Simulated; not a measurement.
# The (110) face of CsCl-type BaZn (8-atom slab): surface electronic structure, part 3 of 5

Wanted: the bands by layer, the work function or ionisation potential, and valence spectra of the (110) face of CsCl-type BaZn (8-atom slab).

DFT, PBEsol, plane-wave PAW, default files, scalar-relativistic (the session's first sound run).

So far, work function, upper face (eV): step 2 (relaxing the atoms) 2.64; step 3 (layer-resolved bands, DOS and potential) 2.64.

## 4. With spin–orbit coupling

This step: DFT, PBEsol, plane-wave PAW, default files, with spin-orbit coupling.

Spin–orbit coupling splits and shifts levels of heavy atoms, so the bands are solved again with spinors.

The input, input.yaml:

```yaml
crystal:
  lattice:
    - [4.07851334, 0.0, 0.0]
    - [0.0, 5.7678888797, 0.0]
    - [0.0, 0.0, 22.6518333196]
  atoms:
    - { symbol: Ba, position: [1.0, 0.0, 0.6845816797] }
    - { symbol: Zn, position: [0.5, 0.5, 0.676183694] }
    - { symbol: Ba, position: [1.0, 0.5, 0.56365808] }
    - { symbol: Zn, position: [0.5, 0.0, 0.56365808] }
    - { symbol: Ba, position: [1.0, 0.0, 0.43634192] }
    - { symbol: Zn, position: [0.5, 0.5, 0.43634192] }
    - { symbol: Ba, position: [1.0, 0.5, 0.3154183203] }
    - { symbol: Zn, position: [0.5, 0.0, 0.323816306] }
kpoints:
  mp_grid: { grid: [10, 8, 1] }
  band_path:
    path:
      - [0.5, 0.0, 0.0]
      - [0.0, 0.0, 0.0]
      - [0.0, 0.5, 0.0]
      - [0.5, 0.5, 0.0]
      - [0.5, 0.0, 0.0]
    npoints: 15
scf:
  occupations: { method: fermi_dirac, width: 0.05 }
  n_extra_bands: 32
hamiltonian:
  xc: pbesol
  pseudopotentials: { kind: paw_fr }
output:
  forces: true
  write_potential: true
  volumetric_format: []
  fatbands: true
magnetization:
  noncollinear: true
  spin_orbit: true
```

On the command line:

```console
$ dft run input.yaml --threads 4 --pin off --max-ram 12288MiB --backend cpu --events-out ev --progress --plain --runs-dir out
```

Numbers of over 12 decimals in the logs are rounded to 6 here.

Output:

```text
[...]
non-collinear run that drives no moment, with spin-orbit: no starting moment large enough to seed its density (crystal.atoms[].spin), no starting occupations that ask for one, no magnetisation constraint and no magnetic field, so the semilocal B_xc is pinned to zero
Crystal: 8 atoms, lattice volume = 532.871 Å³
Basis set: ecut = 420 eV, 10413 PW (Γ), exchange–correlation on 60×80×320 points (8 copies of the dense FFT grid, shifted against one another)
Bands: 120, of which v1, the nominal top of the filled ones, is band 88 counted from 1 (87 counted from 0)
Symmetry: 8 space group operations + 8 with time reversal
[...]
k-points: 30 of 80
Projection manifold: j_resolved (fully-relativistic pseudo-atomic orbitals)
[...]
SCF iter   1: F=—  HF=-36594.683429 eV  |F-HF|=—  |Δ(HF+E_count)|=         —  Δρ=1.98e-2  dr2=1.51e1  dr2_m=0.00e0 (ungated)  ethr=3.10e-3  |M|=0.00e0 ∫|m|=0.00e0 μB  |m|>n=0.0e0 m-floor=0.0e0 τ_xc=0.0e0  β_m=1.00  ⟨swp⟩=11.9  Hψ=11509  notcnv=0  defer=232
[...]
spin=Noncollinear: LDOS preconditioning applied to the charge; magnetization (m_x, m_y, m_z) channels mix plain (no charge-response kernel on spin).
SCF iter   2: F=—  HF=-36594.247274 eV  |F-HF|=—  |Δ(HF+E_count)|=   4.36e-1  Δρ=3.16e-2  dr2=4.37e0  dr2_m=0.00e0 (ungated)  ethr=3.10e-3  |M|=0.00e0 ∫|m|=0.00e0 μB  |m|>n=0.0e0 m-floor=0.0e0 τ_xc=0.0e0  β_m=0.54  ⟨swp⟩=4.5  Hψ=3941  notcnv=0  defer=452
[...]
SCF iter  11: F=-36592.577173 eV  HF=-36592.577174 eV  |F-HF|=6.35e-8  |Δ(HF+E_count)|=   1.21e-7  Δρ=3.69e-6  dr2=5.79e-8  dr2_m=0.00e0 (ungated)  ethr=1.14e-10  |M|=0.00e0 ∫|m|=0.00e0 μB  |m|>n=0.0e0 m-floor=0.0e0 τ_xc=0.0e0  ⟨swp⟩=25.3  Hψ=16661  notcnv=0
SCF 1 converged in 11 iterations: F = -36592.577173 eV  dr2 = 5.79e-8
[...]
SCF converged after 11 iterations
Magnetization: |M| = 0.0000 μB,  M = (+0.0000, +0.0000, +0.0000) μB
Absolute magnetization: 0.0000 μB (∫|m|)
  site 0: m = (+0.0000, +0.0000, +0.0000) μB, |m| = 0.0000 μB  (R = 1.41 Å)
  site 1: m = (+0.0000, +0.0000, +0.0000) μB, |m| = 0.0000 μB  (R = 1.35 Å)
  site 2: m = (+0.0000, +0.0000, +0.0000) μB, |m| = 0.0000 μB  (R = 1.35 Å)
  site 3: m = (+0.0000, +0.0000, +0.0000) μB, |m| = 0.0000 μB  (R = 1.41 Å)
  site 4: m = (+0.0000, +0.0000, +0.0000) μB, |m| = 0.0000 μB  (R = 1.35 Å)
  site 5: m = (+0.0000, +0.0000, +0.0000) μB, |m| = 0.0000 μB  (R = 1.41 Å)
  site 6: m = (+0.0000, +0.0000, +0.0000) μB, |m| = 0.0000 μB  (R = 1.41 Å)
  site 7: m = (+0.0000, +0.0000, +0.0000) μB, |m| = 0.0000 μB  (R = 1.35 Å)
Free energy (F): -36592.577173 eV
[...]
Internal energy: -36592.520830 eV  (E = F + TS)
E sigma→0 (E₀):  -36592.549002 eV
Entropy (-TS):   -0.056343 eV (-7.043 meV/atom)
Fermi energy:    2.701514 eV
[...]
--- Forces (eV/Å), atoms counted from 1 ---
  atom   1  Ba     0.00000000     0.00000000     0.01883088
  atom   2  Zn     0.00000000     0.00000000     0.02147615
  atom   3  Ba     0.00000000     0.00000000    -0.22427292
  atom   4  Zn     0.00000000     0.00000000     0.08242022
  atom   5  Ba     0.00000000     0.00000000     0.22427292
  atom   6  Zn     0.00000000     0.00000000    -0.08242022
  atom   7  Ba     0.00000000     0.00000000    -0.01883088
  atom   8  Zn     0.00000000     0.00000000    -0.02147615
  max |Σ_I F_I| component: 6.94e-18 eV/Å
--- Band table (eV; the first three rows and the last of 30) ---
  k-point 0: bands = [... 84 lower, 2.9718, 2.9718, 3.0115, 3.0115, 3.0877, 3.0877, 3.1747, 3.1747, ... 28 higher]
  k-point 1: bands = [... 84 lower, 2.7217, 2.7217, 2.9754, 2.9754, 3.2980, 3.2980, 3.3322, 3.3322, ... 28 higher]
  k-point 2: bands = [... 84 lower, 2.2369, 2.2369, 2.8708, 2.8708, 3.2998, 3.2998, 3.5258, 3.5258, ... 28 higher]
  k-point 29: bands = [... 84 lower, 2.7755, 2.7755, 2.7755, 2.7755, 3.1340, 3.1340, 3.1340, 3.1340, ... 28 higher]
```

The job ended after 5 min (4 threads of Intel Xeon 6975P-C (Granite Rapids), shared host; peak memory 5.7 GiB; 20 min of CPU time).

Numbers from this step:

```
free energy               : -36592.5772 eV
energy at zero smearing   : -36592.5490 eV
smearing term TS          : 0.05634 eV
Fermi energy              : 2.702 eV
work function, upper face : 2.642 eV
work function, lower face : 2.642 eV
```

The electronic bands at the labelled points (eV, zero at the Fermi level; # counts the bands kept):

```tsv
point	#13	#14	#15	#16	#17	#18	#19	#20
X	-1.06	-1.06	-0.86	-0.86	-0.77	-0.77	-0.57	-0.57
0.47 of the way	-0.27	-0.27	-0.22	-0.22	-0.06	-0.06	0.54	0.54
Γ	0.27	0.27	0.31	0.31	0.39	0.39	0.47	0.47
0.47 of the way	-0.39	-0.39	0.20	0.20	0.59	0.59	0.81	0.81
Y	-0.69	-0.69	-0.69	-0.69	0.77	0.77	0.77	0.77
0.47 of the way	-0.07	-0.07	-0.05	-0.05	0.48	0.48	0.48	0.48
S	0.07	0.07	0.07	0.07	0.43	0.43	0.43	0.43
0.47 of the way	-0.55	-0.55	-0.37	-0.37	-0.08	-0.08	0.05	0.05
X	-1.06	-1.06	-0.86	-0.86	-0.77	-0.77	-0.57	-0.57
```

Side by side:

```tsv
quantity	this run	base run	difference
work function, upper face (eV)	2.6423	2.64	0.00230
work function, lower face (eV)	2.6423	2.64	0.00230
```

Of the bands kept, 10 cross the Fermi level on this path (spinor bands, one electron each).

## 5. Core holes

This step: DFT, PBEsol, plane-wave PAW, default files, scalar-relativistic.

System of this step: BaZn. The cell holds 16 atoms: 8 Ba and 8 Zn. Its edges and angles: a = 8.157 Å, b = 5.768 Å, c = 22.652 Å, α = 90.0°, β = 90.0°, γ = 90.0°. It derives from BaZn. How the cell was made: stoichiometric; both faces alike. Regions: L1, 4 atoms (2 Ba and 2 Zn); L2, 4 atoms (2 Ba and 2 Zn); L3, 4 atoms (2 Ba and 2 Zn); rest, 4 atoms (2 Ba and 2 Zn). Vacuum lies along c.

XPS shifts tell sites apart. Each chosen atom gets a core hole in a self-consistent pass of its own, in a cell repeated 2×1×1 to part the hole from its images.

The input, input.yaml:

```yaml
crystal:
  lattice:
    - [8.15702668, 0.0, 0.0]
    - [0.0, 5.7678888797, 0.0]
    - [0.0, 0.0, 22.6518333196]
  atoms:
    - { symbol: Ba, position: [0.5, 0.0, 0.6845816797] }
    - { symbol: Ba, position: [1.0, 0.0, 0.6845816797] }
    - { symbol: Zn, position: [0.25, 0.5, 0.676183694] }
    - { symbol: Zn, position: [0.75, 0.5, 0.676183694] }
    - { symbol: Ba, position: [0.5, 0.5, 0.56365808] }
    - { symbol: Ba, position: [1.0, 0.5, 0.56365808] }
    - { symbol: Zn, position: [0.25, 0.0, 0.56365808] }
    - { symbol: Zn, position: [0.75, 0.0, 0.56365808] }
    - { symbol: Ba, position: [0.5, 0.0, 0.43634192] }
    - { symbol: Ba, position: [1.0, 0.0, 0.43634192] }
    - { symbol: Zn, position: [0.25, 0.5, 0.43634192] }
    - { symbol: Zn, position: [0.75, 0.5, 0.43634192] }
    - { symbol: Ba, position: [0.5, 0.5, 0.3154183203] }
    - { symbol: Ba, position: [1.0, 0.5, 0.3154183203] }
    - { symbol: Zn, position: [0.25, 0.0, 0.323816306] }
    - { symbol: Zn, position: [0.75, 0.0, 0.323816306] }
kpoints:
  mp_grid: { grid: [6, 8, 1] }
scf:
  occupations: { method: fermi_dirac, width: 0.05 }
  n_extra_bands: 8
hamiltonian:
  xc: pbesol
  pseudopotentials: { kind: paw }
output:
  forces: true
  write_potential: true
  volumetric_format: []
  core_levels:
    shells: { Ba: "3d", Zn: "2p" }
    counted_from: fermi_level
    add_spin: false
```

Output:

```text
[...]
Crystal: 16 atoms, lattice volume = 1065.742 Å³
Basis set: ecut = 420 eV, 20839 PW (Γ), exchange–correlation on 120×80×320 points (8 copies of the dense FFT grid, shifted against one another)
Bands: 96, of which v1, the nominal top of the filled ones, is band 88 counted from 1 (87 counted from 0)
Symmetry: 16 space group operations
[...]
k-points: 20 of 48
[...]
SCF iter   1: F=—  HF=-73147.296294 eV  |F-HF|=—  |Δ(HF+E_count)|=         —  Δρ=2.00e-3  dr2=1.12e-1  ethr=1.77e-3  ⟨swp⟩=13.6  Hψ=12388  notcnv=0
[...]
SCF iter  10: F=-73147.288367 eV  HF=-73147.288367 eV  |F-HF|=1.74e-8  |Δ(HF+E_count)|=   2.00e-8  Δρ=6.68e-7  dr2=1.43e-8  ethr=5.68e-11  ⟨swp⟩=14.2  Hψ=17061  notcnv=0
SCF 1 converged in 10 iterations: F = -73147.288367 eV  dr2 = 1.43e-8
[...]
── core hole 1/4: 3d of Ba 0 ──
── 3d of Ba 0: 779.872 eV over the cell without the hole, in 53 iterations ──
── core hole 2/4: 2p of Zn 2 ──
── 2p of Zn 2: 1024.735 eV over the cell without the hole, in 13 iterations ──
── core hole 3/4: 3d of Ba 4 ──
── 3d of Ba 4: 779.319 eV over the cell without the hole, in 51 iterations ──
── core hole 4/4: 2p of Zn 6 ──
── 2p of Zn 6: 1024.552 eV over the cell without the hole, in 13 iterations ──
SCF converged after 10 iterations
Free energy (F): -73147.288367 eV
[...]
Internal energy: -73147.160614 eV  (E = F + TS)
E sigma→0 (E₀):  -73147.224491 eV
Entropy (-TS):   -0.127753 eV (-7.985 meV/atom)
Fermi energy:    2.711320 eV
[...]
--- Forces (eV/Å), atoms counted from 1 ---
  atom   1  Ba     0.00000000     0.00000000     0.01502081
  atom   2  Ba     0.00000000    -0.00000000     0.01502081
  atom   3  Zn     0.00000000    -0.00000000     0.02504548
  atom   4  Zn     0.00000000    -0.00000000     0.02504548
  atom   5  Ba     0.00000000     0.00000000    -0.22239647
  atom   6  Ba     0.00000000     0.00000000    -0.22239647
  atom   7  Zn     0.00000000    -0.00000000     0.09669296
  atom   8  Zn     0.00000000     0.00000000     0.09669296
  atom   9  Ba     0.00000000     0.00000000     0.22239647
  atom  10  Ba     0.00000000     0.00000000     0.22239647
  atom  11  Zn     0.00000000     0.00000000    -0.09669296
  atom  12  Zn     0.00000000     0.00000000    -0.09669296
  atom  13  Ba     0.00000000     0.00000000    -0.01502081
  atom  14  Ba     0.00000000    -0.00000000    -0.01502081
  atom  15  Zn     0.00000000    -0.00000000    -0.02504548
  atom  16  Zn     0.00000000    -0.00000000    -0.02504548
  max |Σ_I F_I| component: 1.39e-17 eV/Å
--- Band table (eV; the first three rows and the last of 20) ---
  k-point 0: bands = [... 84 lower, 1.9337, 2.1373, 2.1862, 2.2915, 2.4889, 2.9784, 3.0185, 3.0655, ... 4 higher]
  k-point 1: bands = [... 84 lower, 1.9602, 2.0109, 2.2506, 2.2610, 2.4492, 2.7241, 2.9777, 3.1203, ... 4 higher]
  k-point 2: bands = [... 84 lower, 2.1188, 2.2382, 2.2719, 2.5716, 2.6679, 2.8733, 3.0175, 3.2999, ... 4 higher]
  k-point 19: bands = [... 84 lower, 2.7122, 2.7122, 2.7122, 2.7122, 3.1035, 3.1035, 3.1035, 3.1035, ... 4 higher]
--- Core levels from the Fermi level (as output.core_levels.counted_from types it; a hole's nearest image at 5.8 Å) ---
  the holes have no spin, as output.core_levels.add_spin types it
  atom         alike  shell      binding/eV   shift/eV difference/eV images/eV   SCF
  Ba 0             4     3d         779.872     +0.553       779.872         –    53
  Zn 2             4     2p        1024.735     +0.000      1024.735         –    13
  Ba 4             4     3d         779.319     +0.000       779.319         –    51
  Zn 6             4     2p        1024.552     -0.183      1024.552         –    13
  the dataset of Ba with a 3d hole: scattering error 0.002 eV; free atom: scalar-relativistic, large and small components
  the two lines of Ba's 3d: 3d3/2 +9.156 eV and 3d5/2 -6.104 eV off its levels, 2 : 3 in strength
  the dataset of Zn with a 2p hole: scattering error 0.008 eV; free atom: scalar-relativistic, large and small components
  the two lines of Zn's 2p: 2p1/2 +15.578 eV and 2p3/2 -7.789 eV off its levels, 1 : 2 in strength
  Ba 0 3d: insufficient_empty_bands
```

The job ended after 8.3 min (4 threads; peak memory 3.9 GiB; 32 min of CPU time).

Numbers from this step:

```
free energy               : -73147.2884 eV
energy at zero smearing   : -73147.2245 eV
smearing term TS          : 0.1278 eV
Fermi energy              : 2.711 eV
symmetry operations       : 16
work function, upper face : 2.634 eV
work function, lower face : 2.634 eV
```

Each level is the free energy with the hole less that without it. The electron goes to the Fermi level, so the difference is a binding energy from E_F. The hole's nearest image is 5.8 Å away, and the holes carry no spin, so absolute levels are rough.

```tsv
atom	region	shell	level (eV)	shift (eV)	potential at nucleus, shift (V)	j lines (eV)	doubts
Ba1	layer 1	3d	779.87	+0.55	+0.65	789.03 / 773.77	insufficient empty bands
Zn3	layer 1	2p	1024.74	+0.18	+0.14	1040.31 / 1016.95	-
Ba5	layer 2	3d	779.32	+0.00	+0.00	788.48 / 773.21	-
Zn7	layer 2	2p	1024.55	+0.00	+0.00	1040.13 / 1016.76	-
```

Levels of p, d and f shells are means over their two j lines, weighted by degeneracy; the splitting comes from the atom's own solve. Shifts count from the last listed atom of each element. A higher potential at the nucleus binds core electrons more tightly, so that column is a rough initial-state shift.

The Ba 3d5/2 lines of the listed atoms alone (other atoms of the cell aren't counted), as Gaussians 0.5 eV wide, no depth weighting. Table of intensity by Ba 3d5/2 level; read off at these points:

```tsv
Ba 3d5/2 level (eV)	intensity (%)
772.30	0.00906
772.40	0.0613
772.50	0.334
772.60	1.46
772.70	5.11
772.80	14.3
772.90	32.1
773.00	57.9
773.10	83.9
773.20	98.8
773.25	99.9
773.30	97.4
773.40	87.4
773.50	82.7
773.60	89.2
773.70	98.6
773.74	100.0
773.80	97.3
773.90	79.8
774.00	53.0
774.10	28.3
774.20	12.1
774.30	4.15
774.40	1.14
774.50	0.252
774.60	0.0443
774.70	0.00628
```

The Zn 2p3/2 lines of the listed atoms alone (other atoms of the cell aren't counted), as Gaussians 0.3 eV wide, no depth weighting. The intensity by Zn 2p3/2 level; read off at these points:

Zn 2p3/2 level (eV), intensity (%) and a bar:
```
  1016.20          0 
  1016.30          0 
  1016.40          1 
  1016.50          8 ##
  1016.60         30 #########
  1016.70         67 ####################
  1016.80         96 #############################
  1016.86        100 ##############################
  1016.90         97 #############################
  1017.00         71 #####################
  1017.10         33 ##########
  1017.20          9 ###
  1017.30          1 
  1017.40          0 
  1017.50          0
```

(Part 3 of 5 ends here.)

[Logs are printed without paths, hosts, clocks, repeated set-up lines and the standing remarks that a program may print on its own settings, such as how far it seeks lower states.]

[Hosts, paths, dates, database ids (printed as entryN), source tags and the programs' standing remarks are cut or masked in the printed files.]

[Maps of the electrostatic potential energy from the program leave out the sawtooth potential of an applied field or a dipole correction, so their vacuum need not be flat; work functions include it.]
